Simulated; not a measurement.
# Charge state +1 of H_i (bond centre, by O) in TiAl2O5 (Cmcm), part 2 of 2

Aim: the structure, spin and electronic states of H_i (bond centre, by O) in TiAl2O5 (Cmcm) with charge +1. The model is a cell of 128 host atoms with 1 H put in.

Plane-wave PAW DFT, LDA; relaxation and single points of a defect supercell at fixed charge in a uniform background.

So far: The structure; Relaxing the atoms, LDA.

**3. Single point**

Level of this step: plane-wave PAW DFT, LDA; single point of a charged defect supercell on the structure relaxed with LDA.

This run also reports how far each state near the gap is spread.

Input file qp1.point/input.yaml:

```yaml
crystal:
  checkpoint: "../qp1.relax_smeared.run"
  host: checkpoint
total_charge: 1
basis:
  ecutwfc: 420
  xc_grid: 2
hamiltonian:
  xc: lda
kpoints:
  mp_grid: { grid: [1, 1, 1] }
scf:
  occupations: { method: fermi_dirac, width: 0.01 }
  max_iter: 60
output:
  forces: true
  eigenvalues: true
  charged_corrections:
    epsilon: [4.04, 4.01, 4.42]
    static_epsilon: [10.47, 9.5, 23.16]
    defect_position: [0.603507, 0.664029, 0.438969]
  eigenstates: { localisation: true }
  populations: true
  band_densities: [{ bands: [v1, v1] }, { bands: [c1, c1] }]
  write_density: true
  write_potential: true
  volumetric_format: npy
  elf: true
checkpoint:
  write: "../qp1.point.run"
  compress: false
  write_wavefunctions: false
  write_every: 100000
```

The run is started by

```
$ dft run input.yaml --threads 4 --pin off --max-ram 7536MiB --backend cpu --events-out ev --progress --plain --runs-dir out
```

Numbers of over 12 decimals in the logs are rounded to 6 here.

Output:

```text
[...]
crystal.checkpoint: the structure is that of <dir>, a `relax` run, at its step 17: its result, under lda at a charge of 1 e; 129 atoms read, 0 with a starting moment; no density is read with it (checkpoint.read); crystal.structure_sha256 for this input is
[...]
Crystal: 129 atoms, lattice volume = 1264.516 Å³
Basis set: ecut = 420 eV, 24705 PW (Γ), exchange–correlation on 192×144×128 points (8 copies of the dense FFT grid, shifted against one another)
Bands: 513, of which v1, the nominal top of the filled ones, is band 384 counted from 1 (383 counted from 0)
Symmetry: 1 space group operations
[...]
k-points: 1
[...]
SCF iter   1: F=—  HF=-100263.980458 eV  |F-HF|=—  |Δ(HF+E_count)|=         —  Δρ=1.75e-2  dr2=3.86e0  ethr=1.77e-3  ⟨swp⟩=6.0  Hψ=2172  notcnv=0  defer=32
[...]
SCF iter  11: F=-100263.143764 eV  HF=-100263.143764 eV  |F-HF|=1.09e-8  |Δ(HF+E_count)|=   1.36e-8  Δρ=1.43e-6  dr2=2.64e-8  ethr=1.30e-11  ⟨swp⟩=17.0  Hψ=4000  notcnv=0
SCF 1 converged in 11 iterations: F = -100263.143764 eV  dr2 = 2.64e-8
[...]
SCF converged after 11 iterations
Free energy (F): -100263.143764 eV
[...]
Internal energy: -100263.143764 eV  (E = F + TS)
E sigma→0 (E₀):  -100263.143764 eV
Fermi energy:    8.487777 eV
[...]
--- Forces (eV/Å), atoms counted from 1 ---
  atom   1  Ti    -0.00020302    -0.00030485     0.00125315
  atom   2  Ti     0.00007267    -0.00215078    -0.00016903
  [... 76 atoms left out ...]
  atom  79  O     -0.00587254     0.00133478     0.00152800
  [... 1 atom left out ...]
  atom  81  Ti     0.00112810    -0.00064651     0.00292172
  [... 3 atoms left out ...]
  atom  85  Al    -0.00155889     0.00322506     0.00125990
  atom  86  Al     0.00128780    -0.00265287    -0.00340321
  [... 2 atoms left out ...]
  atom  89  O     -0.00170946    -0.00190025     0.00002489
  atom  90  O     -0.00090950     0.00931688    -0.00440445
  [... 2 atoms left out ...]
  atom  93  O     -0.00051568    -0.00000794    -0.00291023
  [... 2 atoms left out ...]
  atom  96  O      0.00737431    -0.00024735     0.00076772
  [... 25 atoms left out ...]
  atom 122  O      0.00409312     0.00055229     0.00231837
  [... 6 atoms left out ...]
  atom 129  H      0.00369953    -0.00957770     0.00593165
  max |Σ_I F_I| component: 2.99e-5 eV/Å
[...]
F Makov-Payne    = n/a  (the rows are of the electrons' constant alone; dft place-levels tells what screens the charge)
[...]
--- Band table (eV) ---
[...]
--- Löwdin populations: 129 sites ---
  site symbol       q [e]
     0     Ti     10.5972
     1     Ti     10.5987
  [... 76 atoms left out ...]
    78      O      6.6772
  [... 1 atom left out ...]
    80     Ti     10.6085
  [... 3 atoms left out ...]
    84     Al      1.7535
    85     Al      1.7917
  [... 2 atoms left out ...]
    88      O      6.7828
    89      O      6.6930
  [... 2 atoms left out ...]
    92      O      6.6416
  [... 2 atoms left out ...]
    95      O      6.6552
  [... 25 atoms left out ...]
   121      O      6.7901
  [... 6 atoms left out ...]
   128      H      0.5938
  spilling = 0.006203 (of n_electrons = 768.000000)
--- Band densities, each state counted as filled ---
  window                                       electrons  max residual (eV)  cut levels
  bands: [v1, v1]                               2.000000             3.4e-9           0
  bands: [c1, c1]                               2.000000             1.3e-4           0
```

It took 19 s on 4 threads of Intel Xeon Platinum 8488C (Sapphire Rapids), shared host; peak memory 2 GiB.

The column dr2 measures how far the density is from self-consistency, as an energy; F and HF (Harris–Foulkes) agree once it is small.

States next to the filling edge at the first k-point, on the run's own zero (eigenstates.tsv). The participation number counts the atoms that a state is spread over, of 129; bands count from 0.

| spin | band | energy (eV) | occupation | participation | largest share on | share |
| --- | --- | --- | --- | --- | --- | --- |
| both | 378 | 6.574 | 2.00 | 54.5 | O73 | 0.03 |
| both | 379 | 6.577 | 2.00 | 48.5 | O79 | 0.05 |
| both | 380 | 6.654 | 2.00 | 44.8 | O11 | 0.04 |
| both | 381 | 6.701 | 2.00 | 51.0 | O44 | 0.05 |
| both | 382 | 6.744 | 2.00 | 42.7 | O107 | 0.05 |
| both | 383 | 6.987 | 2.00 | 59.6 | O11 | 0.03 |
| both | 384 | 9.988 | 0.00 | 23.7 | Ti65 | 0.08 |
| both | 385 | 10.195 | 0.00 | 9.1 | Ti81 | 0.30 |
| both | 386 | 10.221 | 0.00 | 21.7 | Ti65 | 0.12 |
| both | 387 | 10.229 | 0.00 | 22.7 | Ti82 | 0.09 |
| both | 388 | 10.272 | 0.00 | 17.3 | Ti81 | 0.12 |

Under LDA at the zone centre alone, the highest filled state is spread over 60 of 129 atoms, and the lowest empty one, 3.00 eV above it, is spread over 24 of 129 atoms.

Valence electrons by atom (Löwdin), nearest atoms first, with the excess over far atoms of the same element, which can also hold differences between inequivalent host sites (the log counts sites from 0):

| atom | distance from the centre (Å) | electrons | excess |
| --- | --- | --- | --- |
| O90 | 0.93 | 6.693 | -0.013 |
| Al86 | 1.02 | 1.792 | 0.007 |
| H129 | 1.54 | 0.594 | - |
| O89 | 1.95 | 6.783 | 0.077 |
| O93 | 2.11 | 6.642 | -0.064 |
| O79 | 2.22 | 6.677 | -0.028 |
| O96 | 2.23 | 6.655 | -0.050 |
| Al85 | 2.48 | 1.753 | -0.031 |

Smooth density of the highest filled band in the ac plane at fractional y = 0.664, through the centre, with atoms of Ti and Al and O within 0.45 Å of it.

Ten steps, logarithmic in the rise over the least value, from '0' (0.000 Å⁻³) to '9' (0.056 Å⁻³), each cell a mean:
```
2332001100122100000011110000002321001101
0110001100000000000000000000000000001100
0000000000000000000000000000000000000000
0000000000000000000000000000000000000000
0000001100000000000000000001100000001100
0000012200000000100000000011000000001100
0000012100000000100000000001000000001100
0000000000000000000000000000000000000000
0000000000000000000000000000000000000000
0000001000000000000000000000000000000000
1221001100011000000000000000001110001100
3553100000243200000000000000013442000001
5995200001477310000001100000014874100002
4884100000366200000002200000003663000001
1221000000011000000014420000000221000000
0110000000010000000012210000000110001100
0000001100000000110000000011000000011100
0000000000000000000000000000000000000000
0000001100000000110000000011000000001100
0100001100000000000000000011000100011100
0220000000011000000001100000000220000000
2552100000244100000013200000002441000000
6996200001488410000137620000025984100002
5775200001366310000024420000024663100002
```
Columns run along a (14.3 Å), rows up along c (9.5 Å). Atoms in or near the plane, at fractional coordinates: Ti at (0.17, 0.75), Al at (0.16, 0.06), Al at (0.16, 0.44), O at (0.05, 0.07), O at (0.05, 0.43), Ti at (0.42, 0.75), Al at (0.41, 0.06), Al at (0.40, 0.44), O at (0.30, 0.07), O at (0.30, 0.44), Ti at (0.67, 0.75), Al at (0.66, 0.06), Al at (0.67, 0.45), O at (0.55, 0.07) and more.

Smooth density of the lowest empty band in the ac plane at fractional y = 0.664, through the centre, with atoms of Ti and Al and O within 0.45 Å of it.

Ten steps, logarithmic in the rise over the least value, from '0' (0.000 Å⁻³) to '9' (0.077 Å⁻³), each cell a mean:
```
0000000000000000000000000000000000000000
0000000000000000000000000000000000000000
0000110011000122012210012210221000110111
1002453343100245356420025644542002352353
2002587775200369899620036998852002587885
0000278862000028997200002899720000278862
1001488884100259999520025999952002488884
2002465664200358667520035767852002575564
1001231232100134213310013313431001231132
0000000000000011000000000000110000000000
0000000000000000000000000000000000000000
0000000000000000000000000000000000000000
1001000001110100000000000000000011000000
1111000000111100000000000000000011000000
0000000000000000000000000000000000000000
0000000000000000000000000000000000000000
0000000000000000000000000000000000000000
0000000000000000000000000000000000000000
0000000000000000000000000000000000000000
0000000000000000000000000000000000000000
0000000000000000000000000000000000000000
0000000000101100000011110000001100000000
1111000001221100000122221000001121100000
0000000000100000000110011000000001000000
```
Columns run along a (14.3 Å), rows up along c (9.5 Å). Atoms in or near the plane, at fractional coordinates: Ti at (0.17, 0.75), Al at (0.16, 0.06), Al at (0.16, 0.44), O at (0.05, 0.07), O at (0.05, 0.43), Ti at (0.42, 0.75), Al at (0.41, 0.06), Al at (0.40, 0.44), O at (0.30, 0.07), O at (0.30, 0.44), Ti at (0.67, 0.75), Al at (0.66, 0.06), Al at (0.67, 0.45), O at (0.55, 0.07) and more.

Electrostatic potential energy in the ac plane at fractional y = 0.664, through the centre, with atoms of Ti and Al and O within 0.45 Å of it. With pseudopotentials it is smooth inside the atoms' cores, unlike the true potential.

Ten even steps from '0' (-30 eV) to '9' (12 eV), each cell a mean:
```
9999976679999997667999999766799999976679
9999998899999999889999999988999999998899
9999998899999999889999999988999999998899
9999875578999987557899998755789999875578
9999720137999962003799996200379999721137
8998500015899850001589985000158998500015
9998610026999851002699986100269998610026
9999853358999985335899998533589999853358
9999987889999998788999999878899999987889
9999999999999999999999999999999999999999
9999987889999998788999999887899999988889
9889855568978875556899998655579889865568
5115657657401565765773477566565115656657
2003657656200455765720037567563003657756
7337755568634775556830048655577337855558
9999987789999998778986689877899999987789
9999998899999999889999999988999999998899
9999996799999999779999999977999999997799
9999997799999999889999999988999999997799
9999988899999998889999999888999999988899
9779865578867886557886688655688678865578
4005756557400475655740047566574005756557
3004657756300365775630046577563004657756
7447755557745875555784587555577458755557
```
Columns run along a (14.3 Å; values clipped at the 3rd and 97th percentile), rows up along c (9.5 Å). Atoms in or near the plane, at fractional coordinates: Ti at (0.17, 0.75), Al at (0.16, 0.06), Al at (0.16, 0.44), O at (0.05, 0.07), O at (0.05, 0.43), Ti at (0.42, 0.75), Al at (0.41, 0.06), Al at (0.40, 0.44), O at (0.30, 0.07), O at (0.30, 0.44), Ti at (0.67, 0.75), Al at (0.66, 0.06), Al at (0.67, 0.45), O at (0.55, 0.07) and more.

From the caveats of place-levels on the LDA run of this state at the zone centre alone, each cut to its opening words:

- charge +1: it parts from the run at its places by a charge that spreads by about 4.6 Å along one vector (1.7 Å or more is wide), by its potential at epsilon [4.04, 4.01, [...]
- charge +1: its only k-point is the zone centre, where a defect's energies can be off by tenths of an eV or more
- charge +1: its displacements don't fall off away from the defect: farther atoms stand 0.011 Å off the host's places

**4. Results**

| Property | Result |
| --- | --- |
| charge | +1 |
| total moment | none, the run has no spin polarisation |
| energy gained in the first finished relaxation of this state as set up | 16.66 eV, from the start as set up |
| largest displacement from the places given at the start | 1.54 Å |
| neighbours of H129 | O 1.00, O 2.01, O 2.01, Al 2.18, Al 2.19, O 2.75, O 2.75, Ti 2.77 Å |
| highest filled state at the first k-point | spread over 60 of 129 atoms |
| lowest empty state at the first k-point | 3.00 eV above it, spread over 24 of 129 atoms |

**Reading.** At charge +1 the cell relaxes by 16.66 eV from its start (a figure that depends in part on that start) in its first finished relaxation; after the last one (LDA) atoms stand up to 1.54 Å from the places given at the start; at the first k-point the highest filled state is spread over 60 of 129 atoms and the lowest empty one lies 3.00 eV above it. place-levels (LDA) holds charge +1 at 0 μB. The energy fell by 16.659 eV from the randomly displaced start; against the sites as typed, H129 ends farthest off, by 1.54 Å. H129 ends 1.54 Å from where it was put, so the defect's name tells the start alone. Against a neutral run at the same places, place-levels reads the difference in charge as wide (4.61 Å where it is widest against the cell, wide from 1.65 Å); the carrier so read can be that of either run. Limits: sampling at the zone centre alone can move energies of charged and open-shell states by tenths of an eV or more in cells of this size; LDA makes the gap too small and tends to spread out bound carriers.

[Logs are printed without paths, hosts, clocks, repeated set-up lines and the standing remarks that a program may print on its own settings, such as how far it seeks lower states.]

[Hosts, paths, dates, database ids (printed as entryN), source tags and the programs' standing remarks are cut or masked in the printed files.]

[A defect's name tells the site on which it was built; relaxed atoms can leave that site.]

[For some hosts the program warned that the k-mesh of the response run may be too coarse for force constants and the static dielectric constant; such warnings are not shown here.]
